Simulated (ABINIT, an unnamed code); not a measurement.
# NaHO (P4/nmm): G0W0 with ABINIT, start to end

Wanted: ground state, empty states, screening and self-energy for NaHO (P4/nmm).

Program: ABINIT 10.8.3. Level of theory: LDA and many-body steps on it, plane waves. Results are calculated unless marked as measured.

Most raw output is cut from this account.

**1. Starting point**

The structure is tetragonal, space group P4/nmm (No. 129). The conventional cell has a = 4.410 Å, b = 4.410 Å, c = 3.215 Å, α = 90.00°, β = 90.00°, γ = 90.00°. Na has 4 O at 2.33 Å nearest. H has 1 O at 0.97 Å nearest. O has 2 H at 0.97 to 2.25 Å and 4 Na at 2.33 Å nearest. Farther neighbours and most contacts between anions are not listed.

Structure file:

```cif
data_structure
_symmetry_space_group_name_H-M 'P4/nmm:1'
_symmetry_Int_Tables_number 129
_cell_length_a 4.4103
_cell_length_b 4.4103
_cell_length_c 3.2154
_cell_angle_alpha 90.000
_cell_angle_beta 90.000
_cell_angle_gamma 90.000
_cell_volume 62.54
loop_
_atom_site_label
_atom_site_type_symbol
_atom_site_symmetry_multiplicity
_atom_site_Wyckoff_symbol
_atom_site_fract_x
_atom_site_fract_y
_atom_site_fract_z
_atom_site_occupancy
Na1 Na 2 a 0.00000 0.00000 0.00000 1
H1 H 2 c 0.00000 0.50000 0.53568 1
O1 O 2 c 0.00000 0.50000 0.23524 1
```

The cell and positions are those that the Materials Project relaxed with its own functionals (PBE, PBE+U or r2SCAN), kept fixed.

**2. Ground state**

This step: ABINIT 10.8.3; DFT, LDA, plane waves, norm-conserving pseudopotentials.

The ground-state density comes first.

run.abi reads:

```
acell 3*1.0 Angstrom
rprim 
  4.410346716200 0.000000000000 0.000000000000
  0.000000000000 4.410346716200 0.000000000000
  0.000000000000 0.000000000000 3.215392708200
ntypat 3
znucl 11 1 8
natom 6
typat 1 1 2 2 3 3
xred 
  0.000000000000 0.000000000000 0.000000000000
  0.500000000000 0.500000000000 0.000000000000
  0.000000000000 0.500000000000 0.535675870000
  0.500000000000 0.000000000000 0.464324130000
  0.000000000000 0.500000000000 0.235235840000
  0.500000000000 0.000000000000 0.764764160000
pp_dirpath "pseudos"
pseudos "Na.upf, H.upf, O.upf"
ecut 38
ngkpt 6 6 6
nshiftk 1
shiftk 0 0 0
kptopt 1
chksymbreak 0
nband 23
occopt 1
tolvrs 1e-10
nstep 60
prtwf 0
optforces 0
optstress 0
indata_prefix "in"
outdata_prefix "out"
tmpdata_prefix "tmp"
```

Launch:

```console
> OMP_NUM_THREADS=1 mpirun -n 4 abinit run.abi > log
```

Elapsed: 27 s, on 4 MPI ranks of Intel Xeon 6975P-C (Granite Rapids), shared host; peak memory 0.4 GiB; 1.8 min of CPU time.

Numbers from this step:

- total energy: -3415.7094 eV
- gap: 3.194 eV
- k of the valence top: 0.5, 0.5, 0
- k of the conduction bottom: 0, 0, 0
- least direct gap: 3.241 eV

The gap is indirect, with the least direct gap 0.05 eV higher.

**3. Bands along the symmetry lines**

The cheap functional maps the bands first; the places of the edges decide which points the dearer methods must see.

run.abi reads:

```
acell 3*1.0 Angstrom
rprim 
  4.410346716200 0.000000000000 0.000000000000
  0.000000000000 4.410346716200 0.000000000000
  0.000000000000 0.000000000000 3.215392708200
ntypat 3
znucl 11 1 8
natom 6
typat 1 1 2 2 3 3
xred 
  0.000000000000 0.000000000000 0.000000000000
  0.500000000000 0.500000000000 0.000000000000
  0.000000000000 0.500000000000 0.535675870000
  0.500000000000 0.000000000000 0.464324130000
  0.000000000000 0.500000000000 0.235235840000
  0.500000000000 0.000000000000 0.764764160000
pp_dirpath "pseudos"
pseudos "Na.upf, H.upf, O.upf"
ecut 38
iscf -2
irdden 1
kptopt 0
nkpt 75
kpt 
  0.00000000 0.00000000 0.00000000
  0.00000000 0.06250000 0.00000000
  0.00000000 0.12500000 0.00000000
  0.00000000 0.18750000 0.00000000
  0.00000000 0.25000000 0.00000000
  0.00000000 0.31250000 0.00000000
  0.00000000 0.37500000 0.00000000
  0.00000000 0.43750000 0.00000000
  0.00000000 0.50000000 0.00000000
  0.06250000 0.50000000 0.00000000
  0.12500000 0.50000000 0.00000000
  0.18750000 0.50000000 0.00000000
  0.25000000 0.50000000 0.00000000
  0.31250000 0.50000000 0.00000000
  0.37500000 0.50000000 0.00000000
  0.43750000 0.50000000 0.00000000
  0.50000000 0.50000000 0.00000000
  0.43750000 0.43750000 0.00000000
  0.37500000 0.37500000 0.00000000
  0.31250000 0.31250000 0.00000000
  0.25000000 0.25000000 0.00000000
  0.18750000 0.18750000 0.00000000
  0.12500000 0.12500000 0.00000000
  0.06250000 0.06250000 0.00000000
  0.00000000 0.00000000 0.00000000
  0.00000000 0.00000000 0.06250000
  0.00000000 0.00000000 0.12500000
  0.00000000 0.00000000 0.18750000
  0.00000000 0.00000000 0.25000000
  0.00000000 0.00000000 0.31250000
  0.00000000 0.00000000 0.37500000
  0.00000000 0.00000000 0.43750000
  0.00000000 0.00000000 0.50000000
  0.00000000 0.06250000 0.50000000
  0.00000000 0.12500000 0.50000000
  0.00000000 0.18750000 0.50000000
  0.00000000 0.25000000 0.50000000
  0.00000000 0.31250000 0.50000000
  0.00000000 0.37500000 0.50000000
  0.00000000 0.43750000 0.50000000
  0.00000000 0.50000000 0.50000000
  0.06250000 0.50000000 0.50000000
  0.12500000 0.50000000 0.50000000
  0.18750000 0.50000000 0.50000000
  0.25000000 0.50000000 0.50000000
  0.31250000 0.50000000 0.50000000
  0.37500000 0.50000000 0.50000000
  0.43750000 0.50000000 0.50000000
  0.50000000 0.50000000 0.50000000
  0.43750000 0.43750000 0.50000000
  0.37500000 0.37500000 0.50000000
  0.31250000 0.31250000 0.50000000
  0.25000000 0.25000000 0.50000000
  0.18750000 0.18750000 0.50000000
  0.12500000 0.12500000 0.50000000
  0.06250000 0.06250000 0.50000000
  0.00000000 0.00000000 0.50000000
  0.00000000 0.50000000 0.00000000
  0.00000000 0.50000000 0.06250000
  0.00000000 0.50000000 0.12500000
  0.00000000 0.50000000 0.18750000
  0.00000000 0.50000000 0.25000000
  0.00000000 0.50000000 0.31250000
  0.00000000 0.50000000 0.37500000
  0.00000000 0.50000000 0.43750000
  0.00000000 0.50000000 0.50000000
  0.50000000 0.50000000 0.00000000
  0.50000000 0.50000000 0.06250000
  0.50000000 0.50000000 0.12500000
  0.50000000 0.50000000 0.18750000
  0.50000000 0.50000000 0.25000000
  0.50000000 0.50000000 0.31250000
  0.50000000 0.50000000 0.37500000
  0.50000000 0.50000000 0.43750000
  0.50000000 0.50000000 0.50000000
istwfk *1
nband 23
nbdbuf 2
tolwfr 1e-08
nstep 40
prtwf 0
prtvol 0
indata_prefix "in"
outdata_prefix "out"
tmpdata_prefix "tmp"
```

It took 18 s on 4 MPI ranks; peak memory 0.42 GiB.

Numbers from this step:

| Quantity | Value |
| --- | --- |
| gap | 3.194 eV |
| k of the valence top | 0.5, 0.5, 0 |
| k of the conduction bottom | 0, 0, 0 |
| least direct gap | 3.241 eV |

The gap is 3.194 eV, as in the run before at this level.

The electronic bands at the labelled points (eV, zero at the top of the highest filled band):

```csv
point,band 13,band 14,band 15,band 16,band 17,band 18,band 19,band 20
Γ,-1.24,-1.24,-0.05,-0.05,3.19,7.28,8.47,11.60
halfway,-1.31,-1.09,-0.58,-0.24,4.10,6.98,8.59,10.77
X,-1.18,-1.18,-0.69,-0.69,5.72,5.72,9.43,9.43
halfway,-1.69,-1.69,-0.24,-0.24,5.86,5.86,8.84,8.84
M,-2.00,-2.00,0.00,0.00,6.00,6.00,8.45,8.45
halfway,-1.64,-1.19,-0.68,-0.02,4.65,6.82,8.45,9.76
Γ,-1.24,-1.24,-0.05,-0.05,3.19,7.28,8.47,11.60
halfway,-0.97,-0.97,-0.08,-0.08,4.66,8.91,9.29,11.31
Z,-0.46,-0.46,-0.34,-0.34,6.47,9.04,10.49,11.04
halfway,-0.50,-0.43,-0.43,-0.34,6.75,8.76,9.56,10.81
R,-0.53,-0.53,-0.37,-0.37,7.51,7.51,10.13,10.13
halfway,-0.60,-0.60,-0.49,-0.49,7.95,7.95,10.00,10.00
A,-0.68,-0.68,-0.60,-0.60,8.48,8.48,9.52,9.52
halfway,-0.57,-0.47,-0.46,-0.45,7.11,8.97,9.50,9.94
Z,-0.46,-0.46,-0.34,-0.34,6.47,9.04,10.49,11.04
jump to X,-1.18,-1.18,-0.69,-0.69,5.72,5.72,9.43,9.43
halfway,-0.84,-0.84,-0.53,-0.53,6.75,6.75,10.02,10.02
R,-0.53,-0.53,-0.37,-0.37,7.51,7.51,10.13,10.13
jump to M,-2.00,-2.00,0.00,0.00,6.00,6.00,8.45,8.45
halfway,-1.55,-1.55,-0.10,-0.10,7.67,7.67,8.46,8.46
A,-0.68,-0.68,-0.60,-0.60,8.48,8.48,9.52,9.52
```

**4. Empty states on the mesh, 2×2×4 mesh, 50 bands**

The sums over transitions need many empty states on a uniform mesh; this step solves for them.

run.abi reads:

```
acell 3*1.0 Angstrom
rprim 
  4.410346716200 0.000000000000 0.000000000000
  0.000000000000 4.410346716200 0.000000000000
  0.000000000000 0.000000000000 3.215392708200
ntypat 3
znucl 11 1 8
natom 6
typat 1 1 2 2 3 3
xred 
  0.000000000000 0.000000000000 0.000000000000
  0.500000000000 0.500000000000 0.000000000000
  0.000000000000 0.500000000000 0.535675870000
  0.500000000000 0.000000000000 0.464324130000
  0.000000000000 0.500000000000 0.235235840000
  0.500000000000 0.000000000000 0.764764160000
pp_dirpath "pseudos"
pseudos "Na.upf, H.upf, O.upf"
ecut 38
ngkpt 2 2 4
nshiftk 1
shiftk 0 0 0
kptopt 1
chksymbreak 0
iscf -2
irdden 1
istwfk *1
nband 50
nbdbuf 4
tolwfr 1e-09
nstep 60
prtvol 0
indata_prefix "in"
outdata_prefix "out"
tmpdata_prefix "tmp"
```

The job ended after 9.6 s (4 MPI ranks; peak memory 0.32 GiB).

Numbers from this step:

| Quantity | Value |
| --- | --- |
| gap | 3.194 eV |
| k of the valence top | 0.5, 0.5, 0 |
| k of the conduction bottom | 0, 0, 0 |
| least direct gap | 3.241 eV |
| k points computed | 9 |
| lowest point of the top converged band, above the valence top | 32.34 eV |

On this mesh the gap is 3.194 eV.

**5. Screening, 2×2×4 mesh, 46 bands, screening to 98 eV**

The RPA dielectric matrix is built and inverted for each q.

This step: RPA screening on LDA, plane waves, norm-conserving pseudopotentials.

run.abi: that of step 4 with these lines changed.

```diff
@@ -24,10 +24,11 @@
 chksymbreak 0
-iscf -2
-irdden 1
 istwfk *1
-nband 50
-nbdbuf 4
-tolwfr 1e-09
-nstep 60
-prtvol 0
+occopt 1
+irdwfk 1
+optdriver 3
+nband 46
+ecuteps 3.6
+inclvkb 2
+awtr 1
+symchi 1
 indata_prefix "in"
```

The job ended after 9.6 s (4 MPI ranks; peak memory 0.85 GiB).

Numbers from this step:

```yaml
eps_infinity_with_local_fields_on_this_mesh_along_the_program_s_q_direction: 2.335
the_same_without_local_fields: 2.544
plasma_frequency: 26.56 eV
plane_waves_in_the_screening_matrix: 153
```

Local fields lower ε∞ by 8 %. On a Γ-centred mesh this coarse the value itself is usually too large, while a short band sum pulls it down.

**6. Self-energy, 2×2×4 mesh, 46 bands, screening to 98 eV**

The self-energy is evaluated for the states that the input lists, and the levels follow from it, in one-shot runs by the linearised quasiparticle equation.

This step: G0W0 on LDA, plane waves, norm-conserving pseudopotentials.

run.abi: that of step 5 with these lines changed.

```diff
@@ -27,8 +27,17 @@
 irdwfk 1
-optdriver 3
+optdriver 4
 nband 46
+gwcalctyp 0
+ecutsigx 38
+symsigma 1
+nkptgw 2
+kptgw 
+  0.5000000000 0.5000000000 0.0000000000
+  0.0000000000 0.0000000000 0.0000000000
+bdgw 
+  15 18
+  15 18
 ecuteps 3.6
-inclvkb 2
-awtr 1
-symchi 1
+irdscr 1
+ppmodel 1
 indata_prefix "in"
```

Elapsed: 3.2 s, on 4 MPI ranks; peak memory 0.62 GiB.

Numbers from this step:

* G0W0 gap on the points computed: 6.211 eV
* starting gap on the mesh: 3.194 eV
* k of the valence top: 0.5, 0.5, 0
* k of the conduction bottom: 0, 0, 0
* Z at the valence top: 0.795
* Z at the conduction bottom: 0.87
* least direct G0W0 gap on the computed points: 6.285 eV

The gap on the mesh goes from 3.19 eV to 6.21 eV, a correction of +3.02 eV.

Limits: finite bands, cutoff and mesh; coarse k mesh. v1 is the top filled band, c1 the lowest empty one. Levels before and after the correction, in eV, zero at the valence-band top of each column:

```csv
,conduction bottom,valence top
Kohn-Sham,3.19,0.00
G0W0,6.21,0.00
```

```csv
,level,energy (eV)
Kohn-Sham,(0.5 0.5 0) v2-v1,0.000
Kohn-Sham,(0.5 0.5 0) c1-c2,6.001
Kohn-Sham,Γ v2-v1,-0.047
Kohn-Sham,Γ c1,3.194
Kohn-Sham,Γ c2,7.277
G0W0,(0.5 0.5 0) v2-v1,0.000
G0W0,(0.5 0.5 0) c1-c2,9.304
G0W0,Γ v2-v1,-0.074
G0W0,Γ c1,6.211
G0W0,Γ c2,10.751
```

**7. Where the time went**

Times are wall times on 4 MPI ranks of Intel Xeon 6975P-C (Granite Rapids), shared host, good to a factor of about two.

```csv
step,time,share,memory (GiB)
ground state,27 s,40 %,0.4
bands along the symmetry lines,18 s,26 %,0.42
empty states on the mesh,9.6 s,14 %,0.32
screening,9.6 s,14 %,0.85
self-energy,3.2 s,5 %,0.62
```

**8. Outcome**

```
LDA gap              : 3.19 eV, indirect (only 47 meV under the direct gap)
G0W0 gap on the mesh : 6.21 eV
GW settings          : 2×2×4 mesh, 46 bands, screening to 98 eV, Godby-Needs plasmon pole
known limits         : not at the basis limit; coarse k mesh
```

In words: G0W0 moves the gap on the mesh from 3.19 eV to 6.21 eV (+3.02 eV), with Z of 0.80 and 0.87 at the edges. Local fields lower the RPA ε∞ on this mesh from 2.54 to 2.33; a Γ-centred mesh this coarse tends to raise both, most where the direct gap is narrow, while a short band sum lowers them. Only 2 of the mesh's irreducible points were corrected, so a valley elsewhere could overtake. The dearest step here is «ground state». Bands and cutoff are finite, so the gap is not at the basis limit. The miss can reach some tenths of an eV and take either sign; the mesh is an error of its own. In the G0W0 run levels were corrected at 2 k points alone, so a gap called «on the mesh» is the least over those, and an edge elsewhere would be missed. The 2×2×4 mesh is coarse for this cell, which bears on the long-range parts of exchange and screening.

[Paths, hosts, dates, memory and timing lines, banners, echoed tables and standing remarks are left out of the program output.]

[Logs are printed without paths, hosts, clocks, repeated set-up lines and the standing remarks that a program may print on its own settings, such as how far it seeks lower states.]

[Runs of the session that timed out or met a known fault of the program may be left out.]

[Hosts, paths, dates, database ids (printed as entryN), source tags and the programs' standing remarks are cut or masked in the printed files.]

[G0W0 gaps are taken among the corrected bands and points alone; a level outside them can change the order at an edge.]

[Where the unnamed code stands beside ABINIT at settings called matched, ABINIT's density can come from a denser mesh and the files from another edition; pairs whose starting gaps differed by over 0.03 eV were left out, so agreement reads better than it is.]
